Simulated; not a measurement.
# Trilayer TiSeS: surface electronic structure

Aim: the bands that angle-resolved photoemission would see on trilayer TiSeS, and the vacuum level.

Calculated with an electronic-structure code; DFT, LDA, plane-wave PAW, default files, scalar-relativistic.

Report form: the programs' logs are mostly left out.

### Step 1. Set-up

Symmetry: P3m1, No. 156, trigonal system. Conventional cell: a = 3.488 Å, b = 3.488 Å, c = 6.182 Å, α = 90.00°, β = 90.00°, γ = 120.00°. Se has 3 Ti at 2.57 Å nearest. Nearest to Ti lie 3 S at 2.41 Å and 3 Se at 2.57 Å. Nearest to S lie 3 Ti at 2.41 Å. Farther neighbours and most contacts between anions are not listed.

### Step 2. The crystal that the slab is cut from

The crystal itself, as given and without relaxation, is the reference for what the surface changes.

input.yaml reads:

```yaml
crystal:
  lattice:
    - [3.4882679803, 0.0, 0.0]
    - [-1.7441339901, 3.0209286861, 0.0]
    - [0.0, 0.0, 6.18189375]
  atoms:
    - { symbol: Se, position: [0.6666666667, 0.3333333333, 0.24321068] }
    - { symbol: Ti, position: [0.3333333333, 0.6666666667, 0.9859768] }
    - { symbol: S, position: [0.0, 0.0, 0.77081351] }
kpoints:
  mp_grid: { grid: [12, 12, 6] }
scf:
  occupations: { method: fermi_dirac, width: 0.05 }
  n_extra_bands: 12
hamiltonian:
  xc: lda
  pseudopotentials: { kind: paw }
output:
  forces: true
  stress: true
  efg: { contact_densities: true }
  dos:
    projected: true
    de: 0.05
    e_range: [-30, 12]
    nscf_kmesh: { grid: [18, 18, 10] }
```

Started as:

```sh
> dft run input.yaml --threads 4 --pin off --max-ram 8192MiB --backend cpu --events-out ev --progress --plain --runs-dir out
```

Wall time 19 s (4 threads of Arm Neoverse V1, shared host); peak memory 0.58 GiB.

This step gave:

| Property | Result |
| --- | --- |
| free energy | -8706.7901 eV |
| energy at zero smearing | -8706.7881 eV |
| smearing term TS | 0.004053 eV |
| Fermi energy | 7.638 eV |
| symmetry operations | 6 |
| pressure | -5.150 GPa |
| zero of energy | Fermi level |
| share of occupied states in no projected shell | 0.0089 of the occupied states in the window |
| DOS at the Fermi level | 0.4127 states/eV/cell |

This run's widths, added to any smearing of the DOS itself: Gaussian 0.35 eV, Lorentzian 0.2 eV plus 0.05 an eV of depth. The intensity by binding energy, zero at the Fermi level; values in % of the maximum within 13 eV:

| binding energy (eV) | 21.2 eV | 150 eV | 900 eV | 1486.7 eV | 5414.7 eV |
| --- | --- | --- | --- | --- | --- |
| -1 | 1.57 | 1.21 | 1.34 | 1.09 | 0.576 |
| 0 | 7.94 | 6.47 | 5.99 | 4.76 | 2.26 |
| 1 | 52.0 | 31.9 | 40.8 | 33.5 | 15.9 |
| 2 | 68.4 | 44.9 | 54.6 | 44.6 | 21.6 |
| 3 | 79.4 | 77.6 | 58.8 | 42.7 | 17.9 |
| 4 | 65.9 | 49.6 | 54.5 | 42.8 | 20.4 |
| 5 | 24.6 | 20.9 | 20.7 | 16.0 | 7.77 |
| 6 | 3.31 | 2.98 | 3.25 | 2.63 | 1.53 |
| 7 | 1.36 | 1.47 | 1.89 | 1.64 | 1.20 |
| 8 | 0.776 | 1.17 | 1.84 | 1.70 | 1.45 |
| 9 | 0.510 | 1.33 | 2.47 | 2.38 | 2.22 |
| 10 | 0.363 | 2.18 | 4.52 | 4.45 | 4.34 |
| 11 | 0.273 | 6.14 | 13.4 | 13.4 | 13.3 |
| 12 | - | 39.2 | 86.8 | 86.7 | 86.2 |
| 13 | - | 19.2 | 45.6 | 46.0 | 47.1 |
| 14 | - | 4.85 | 11.6 | 11.7 | 12.0 |
| 15 | - | 1.65 | 3.77 | 3.78 | 3.81 |

The spectra weight each projected shell by its atomic cross section (Dirac–Hartree–Slater) and angular factor, for linear light with the analyser at 10° from the polarisation. Broadening, on top of any smearing of the DOS itself: a Gaussian of 0.35 eV and a Lorentzian of 0.2 eV plus 0.05 times the binding energy (full widths), Fermi edge at 300 K. Curves are cut 10 eV under the photon energy, above any shell that the free atom's threshold puts out of reach, or at the lower edge of the window: 11.1 eV at 21.2 eV, 15.2 eV at 150 eV, 15.2 eV at 900 eV, 15.2 eV at 1486.7 eV and 15.2 eV at 5414.7 eV. Dipole terms alone, which is rough above 3 keV; no background, satellites or final-state effects.

How the area divides among the shells (%):

| shell | 21.2 eV | 150 eV | 900 eV | 1486.7 eV | 5414.7 eV |
| --- | --- | --- | --- | --- | --- |
| Se 4s | 0.0 | 8.4 | 21.3 | 26.7 | 46.2 |
| Se 4p | 53.8 | 7.1 | 33.4 | 35.2 | 24.7 |
| Ti 4s | 0.1 | 0.8 | 1.6 | 1.8 | 2.3 |
| Ti 3d | 16.6 | 38.6 | 4.6 | 2.0 | 0.2 |
| S 3s | 0.0 | 13.5 | 22.0 | 23.4 | 24.0 |
| S 3p | 29.4 | 31.3 | 17.0 | 10.8 | 2.6 |

At this lattice the functional leaves a pressure of -5.2 GPa, which narrows the bands against the functional's own equilibrium. At the Fermi level the DOS is 0.41 states/eV a cell, and on the broadened curves Ti 3d holds 62 % of the total there.

### Step 3. Relaxing the atoms

System of this step: TiSeS. The cell holds 9 atoms: 3 Se, 3 Ti and 3 S. Its edges and angles: a = 3.488 Å, b = 3.488 Å, c = 30.284 Å, α = 90.0°, β = 90.0°, γ = 120.0°. It derives from TiSeS. How the cell was made: sheets cut from a layered crystal; 3 sheets. Regions: L1, 1 atom (1 Se); L2, 1 atom (1 Ti); L3, 1 atom (1 S); mid, 1 atom (1 Ti); rest, 5 atoms (2 Se, 2 S and 1 Ti). Vacuum lies along c.

Levels and vacuum steps follow bond lengths, so the atoms are relaxed first. A dipole correction cancels the field between unlike faces. A dispersion term is on, which sets the spacing of the sheets. Its parameters are those fitted for PBE, a rough choice beside LDA, which binds strongly by itself.

input.yaml reads:

```yaml
crystal:
  lattice:
    - [3.48826798, 0.0, 0.0]
    - [-1.74413399, 3.020928686, 0.0]
    - [0.0, 0.0, 30.2840966127]
  atoms:
    - { symbol: Se, position: [0.666666667, 0.333333333, 0.752345262] }
    - { symbol: Ti, position: [0.333333333, 0.666666667, 0.699836101] }
    - { symbol: S, position: [0.0, 0.0, 0.655914811] }
    - { symbol: Se, position: [0.666666667, 0.333333333, 0.548215226] }
    - { symbol: Ti, position: [0.333333333, 0.666666667, 0.495706064] }
    - { symbol: S, position: [0.0, 0.0, 0.451784774] }
    - { symbol: Se, position: [0.666666667, 0.333333333, 0.344085189] }
    - { symbol: Ti, position: [0.333333333, 0.666666667, 0.291576028] }
    - { symbol: S, position: [0.0, 0.0, 0.247654738] }
kpoints:
  mp_grid: { grid: [12, 12, 1] }
scf:
  occupations: { method: fermi_dirac, width: 0.05 }
  n_extra_bands: 9
hamiltonian:
  xc: lda
  pseudopotentials: { kind: paw }
  dispersion: d3bj
output:
  forces: true
  write_potential: true
  volumetric_format: []
efield:
  axis: 3
  dipole_correction: true
relax:
  f_tol: 0.03
  max_steps: 45
```

Wall time 83 s (4 threads); peak memory 0.81 GiB.

Relaxation path:

| step | energy less that of the first step (eV) | largest force component (eV/Å) |
| --- | --- | --- |
| 1 | 0.0000 | 0.5644 |
| 2 | -0.1240 | 0.3074 |
| 3 | -0.2483 | 0.1695 |
| 4 | -0.3597 | 0.1335 |
| 5 | -0.4381 | 0.1080 |
| 6 | -0.4569 | 0.1028 |
| 7 | -0.4601 | 0.0136 |
| 8 | -0.4601 | 0.0137 |

The run keeps the 6 symmetry operations that it works with, so distortions that break them were not tested.

The atoms that moved most (Å):

| atom | dx | dy | dz | length |
| --- | --- | --- | --- | --- |
| S9 | 0.000 | 0.000 | 0.922 | 0.922 |
| Se1 | 0.000 | 0.000 | -0.911 | 0.911 |
| Ti2 | 0.000 | 0.000 | -0.874 | 0.874 |
| Ti8 | 0.000 | 0.000 | 0.867 | 0.867 |
| Se7 | 0.000 | 0.000 | 0.829 | 0.829 |
| S3 | 0.000 | 0.000 | -0.828 | 0.828 |
| Se4 | 0.000 | 0.000 | -0.050 | 0.050 |
| S6 | 0.000 | 0.000 | 0.043 | 0.043 |

This step gave:

```
free energy               : -26123.8170 eV
energy at zero smearing   : -26123.8086 eV
smearing term TS          : 0.01683 eV
Fermi energy              : 2.548 eV
work function, upper face : 5.708 eV
work function, lower face : 5.659 eV
```

Moves this large partly reflect the lattice, which isn't this functional's own: the parent crystal stands at -5.2 GPa.

### Step 4. Bands by layer

This is the main run. States are solved along the surface zone's path and weighed by where they lie along the normal, since photoemission sees the top layers.

input.yaml reads:

```yaml
crystal:
  lattice:
    - [3.4882679801, 0.0, 0.0]
    - [-1.74413399, 3.0209286859, 0.0]
    - [0.0, 0.0, 30.2840966127]
  atoms:
    - { symbol: Se, position: [0.6666666667, 0.3333333333, 0.7222750935] }
    - { symbol: Ti, position: [0.3333333333, 0.6666666667, 0.6709870757] }
    - { symbol: S, position: [0.0, 0.0, 0.6285865266] }
    - { symbol: Se, position: [0.6666666667, 0.3333333333, 0.5465522562] }
    - { symbol: Ti, position: [0.3333333333, 0.6666666667, 0.495730571] }
    - { symbol: S, position: [0.0, 0.0, 0.4532175979] }
    - { symbol: Se, position: [0.6666666667, 0.3333333333, 0.3714459878] }
    - { symbol: Ti, position: [0.3333333333, 0.6666666667, 0.3202142442] }
    - { symbol: S, position: [0.0, 0.0, 0.2781088401] }
kpoints:
  mp_grid: { grid: [12, 12, 1] }
scf:
  occupations: { method: fermi_dirac, width: 0.05 }
  n_extra_bands: 11
hamiltonian:
  xc: lda
  pseudopotentials: { kind: paw }
output:
  forces: true
  write_potential: true
  volumetric_format: []
  efg: { contact_densities: true }
  dos:
    projected: true
    de: 0.05
    e_range: [-30, 12]
    method: { smearing: { sigma: 0.15, scheme: gaussian } }
  eigenstates:
    kpoints:
      - [0.33333333, 0.33333333, 0.0]
      - [0.31666667, 0.31666667, 0.0]
      - [0.3, 0.3, 0.0]
      - [0.28333333, 0.28333333, 0.0]
      - [0.26666667, 0.26666667, 0.0]
      - [0.25, 0.25, 0.0]
      # [... 40 more points ...]
      - [0.36666667, 0.26666667, 0.0]
      - [0.35, 0.3, 0.0]
    e_range: [-8.0, 4.0]
    unfold:
      supercell_matrix: [[1, 0, 0], [0, 1, 0], [0, 0, 1]]
      layers:
        axis: 3
        edges: [0.146026, 0.35002, 0.427703, 0.572681, 0.649786, 0.854357]
efield:
  axis: 3
  dipole_correction: true
```

Wall time 50 s (4 threads); peak memory 1.2 GiB; 3.2 min of CPU time.

This step gave:

| Quantity | Value |
| --- | --- |
| free energy | -26120.3089 eV |
| energy at zero smearing | -26120.3004 eV |
| share of occupied states in no projected shell | 0.009 of the occupied states in the window |
| DOS at the Fermi level | 2.118 states/eV/cell |
| work function, upper face | 5.707 eV |

A(k,E), total over k along the path and E. Zero: Fermi level.

Ten even steps from '0' (0.0 eV⁻¹) to '9' (15.6 eV⁻¹), each cell a mean:
```
111111111000000001100000000011
000000011100000011100000000000
333444322221112223344433344433
444322333322222333222233333344
222233333455345321000000012222
000000000115952112233222210000
000000001135344211000000000000
000000122441013332211000000000
000013223311111223333333210000
112321221210001110122222332111
443233112001110021011111123344
333322231111111123333344333333
112333333345554322322233333211
112222222210001222222111101221
332123221100000112221111111233
543332111100000011122111111235
122211111000000011112211112321
000000000011111000000122221000
000000000000000000000000000000
000000000000000000000000000000
000000000000000000000000000000
000000000000000000000000000000
```
Columns: k along the path (Å⁻¹) from 0 to 2.84; rows upwards: E (eV) from -7.7 to 2.76.

A(k,E), top over k along the path and E. Zero: Fermi level.

Ten even steps from '_' (0.01 eV⁻¹) to '@' (4.14 eV⁻¹), each cell a mean:
```
................________________________________________....
____________......__________________________________________
========++==--::::::::......::::::--========================
++++====------------::......::------::::::--------------====
::::::--------------++++--++++--::..______________..::::::::
____________________..++@@++::....::::::::::::::::..________
________________....--==::====::....________________________
____________..::::==--..____----==--::....__________________
________..::::----::..........::..--====--------::..________
__..::::..::--::..::..______......____..::::::::----::....__
====::::--::....::____......____....____..........::----====
------==::..::::..................--::......::::::::--==----
....::..::::--::::::----------::....--::....::::::..........
........::::..........______..........--::........____......
--::..::::..::::....____________..::::..............::::::--
::::::......__________________________....................::
________________________________________....________....____
____________________________________________........________
____________________________________________________________
____________________________________________________________
____________________________________________________________
____________________________________________________________
```
Columns: k along the path (Å⁻¹) from 0 to 2.84; rows upwards: E (eV) from -7.7 to 2.76.

A(k,E), middle over k along the path and E. Zero: Fermi level.

Ten even steps from '_' (0.01 eV⁻¹) to '@' (4.73 eV⁻¹), each cell a mean:
```
............____..________________....__________________....
____________........__________..........____________________
----====++==--::::..::::..::::....::--==================----
++====--::::::------::..::..::--==--::::::------------====++
::::::------------==**++--++++--::....____________..::--::::
__________________....++@@**::....::--------::::--..________
________________....--++==++==::....________________________
____________......--==..__..----::::......__________________
________..::::::----..______..::::----::::::----::..________
....::--::..::::..::..______..::..__..::::::::::::::::::....
====--::----::..::______....____::..__............::----====
::::::--::::::--................::--------------------::::::
..::::::--------====++++++++++==--::----------======--::::..
....::::....::--::....______....::::::................--....
::::......::..__________..__________......______........::::
++==------::......________________....::::............::--++
::----::::........______________....::::::::........::----::
____________________............__________::--------::______
____________________________________________________________
____________________________________________________________
____________________________________________________________
____________________________________________________________
```
Columns: k along the path (Å⁻¹) from 0 to 2.84; rows upwards: E (eV) from -7.7 to 2.76.

A(k,E), bottom over k along the path and E. Zero: Fermi level.

Ten even steps from '0' (0.01 eV⁻¹) to '9' (3.74 eV⁻¹), each cell a mean:
```
011222111000000011100000000000
000000011000000011110000000000
444555433221011233444444455444
555433334433333443333344444455
333333444565355421100000023333
000000000114952123333333320000
000000001124233110000011000000
000000111331002332110000000000
000012112210111212322222110000
011210111100000110011111221110
443122111000000011001111112344
333323332222222234444555543333
112443223456665432222233345311
122112333211011223332110001221
432134332111111123321111111234
444321101110001110122111111234
001000000000100000011210112210
000000000000000000000012210000
000000000000000000000000000000
000000000000000000000000000000
000000000000000000000000000000
000000000000000000000000000000
```
Columns: k along the path (Å⁻¹) from 0 to 2.84; rows upwards: E (eV) from -7.7 to 2.76.

Peaks of A(k,E) at the labelled points: for each region the eleven nearest the zero at most, each over 6 % of that point's highest, and the highest may be left out; weight and spread sum the levels within three half widths or 0.3 eV, so near peaks share levels. Peaks of the spectral function, the first 40 of 111 rows:

| point | weight on | E (eV) | A (1/eV) | weight near the peak | rms spread of levels (eV) |
| --- | --- | --- | --- | --- | --- |
| K | total | -4 | 7.216 | 2 | 0.001 |
| K | total | -3.22 | 4.009 | 1 | 0 |
| K | total | -2.86 | 5.106 | 2 | 0.085 |
| K | total | -2.7 | 5.801 | 3 | 0.145 |
| K | total | -2.32 | 10.17 | 6 | 0.166 |
| K | total | -2.1 | 7.103 | 5 | 0.139 |
| K | total | 0.88 | 10.02 | 3 | 0.019 |
| K | total | 1.34 | 10.32 | 5 | 0.109 |
| K | total | 1.72 | 4.736 | 3 | 0.131 |
| K | total | 2.76 | 3.849 | 2 | 0.113 |
| K | top | -4.72 | 1.055 | 0.543 | 0.162 |
| K | top | -4.42 | 1.42 | 0.51 | 0.117 |
| K | top | -3.98 | 2.804 | 0.85 | 0.001 |
| K | top | -3.22 | 1.155 | 0.306 | 0 |
| K | top | -2.68 | 1.516 | 0.891 | 0.154 |
| K | top | -2.3 | 2.718 | 1.455 | 0.147 |
| K | top | 0.9 | 2.927 | 0.851 | 0.003 |
| K | top | 1.4 | 3.483 | 1.655 | 0.092 |
| K | top | 2.74 | 1.533 | 0.557 | 0.088 |
| K | middle | -4.44 | 1.777 | 1.242 | 0.14 |
| K | middle | -3.98 | 1.946 | 0.548 | 0.001 |
| K | middle | -3.22 | 1.416 | 0.374 | 0 |
| K | middle | -2.86 | 1.466 | 0.41 | 0.064 |
| K | middle | -2.32 | 2.633 | 1.833 | 0.18 |
| K | middle | -2.08 | 2.522 | 1.338 | 0.124 |
| K | middle | 0.88 | 3.444 | 0.994 | 0.003 |
| K | middle | 1.34 | 3.383 | 1.486 | 0.093 |
| K | middle | 1.74 | 1.763 | 0.504 | 0.074 |
| K | middle | 2.76 | 1.322 | 0.719 | 0.113 |
| K | bottom | -4 | 1.511 | 0.383 | 0.001 |
| K | bottom | -3.22 | 0.843 | 0.196 | 0 |
| K | bottom | -2.86 | 1.574 | 0.592 | 0.082 |
| K | bottom | -2.72 | 1.37 | 0.714 | 0.133 |
| K | bottom | -2.38 | 2.226 | 0.941 | 0.107 |
| K | bottom | -2.04 | 1.354 | 0.705 | 0.131 |
| K | bottom | 0.84 | 3.228 | 0.946 | 0.001 |
| K | bottom | 1.3 | 2.827 | 1.437 | 0.125 |
| K | bottom | 1.5 | 2.133 | 1.796 | 0.194 |
| K | bottom | 1.72 | 1.577 | 0.827 | 0.118 |
| Γ | total | -5.64 | 3.283 | 1 | 0 |

(Continued in part 2 of 3.)

[Logs are printed without paths, hosts, clocks, repeated set-up lines and the standing remarks that a program may print on its own settings, such as how far it seeks lower states.]

[Hosts, paths, dates, database ids (printed as entryN), source tags and the programs' standing remarks are cut or masked in the printed files.]

[Maps of the electrostatic potential energy from the program leave out the sawtooth potential of an applied field or a dipole correction, so their vacuum need not be flat; work functions include it.]
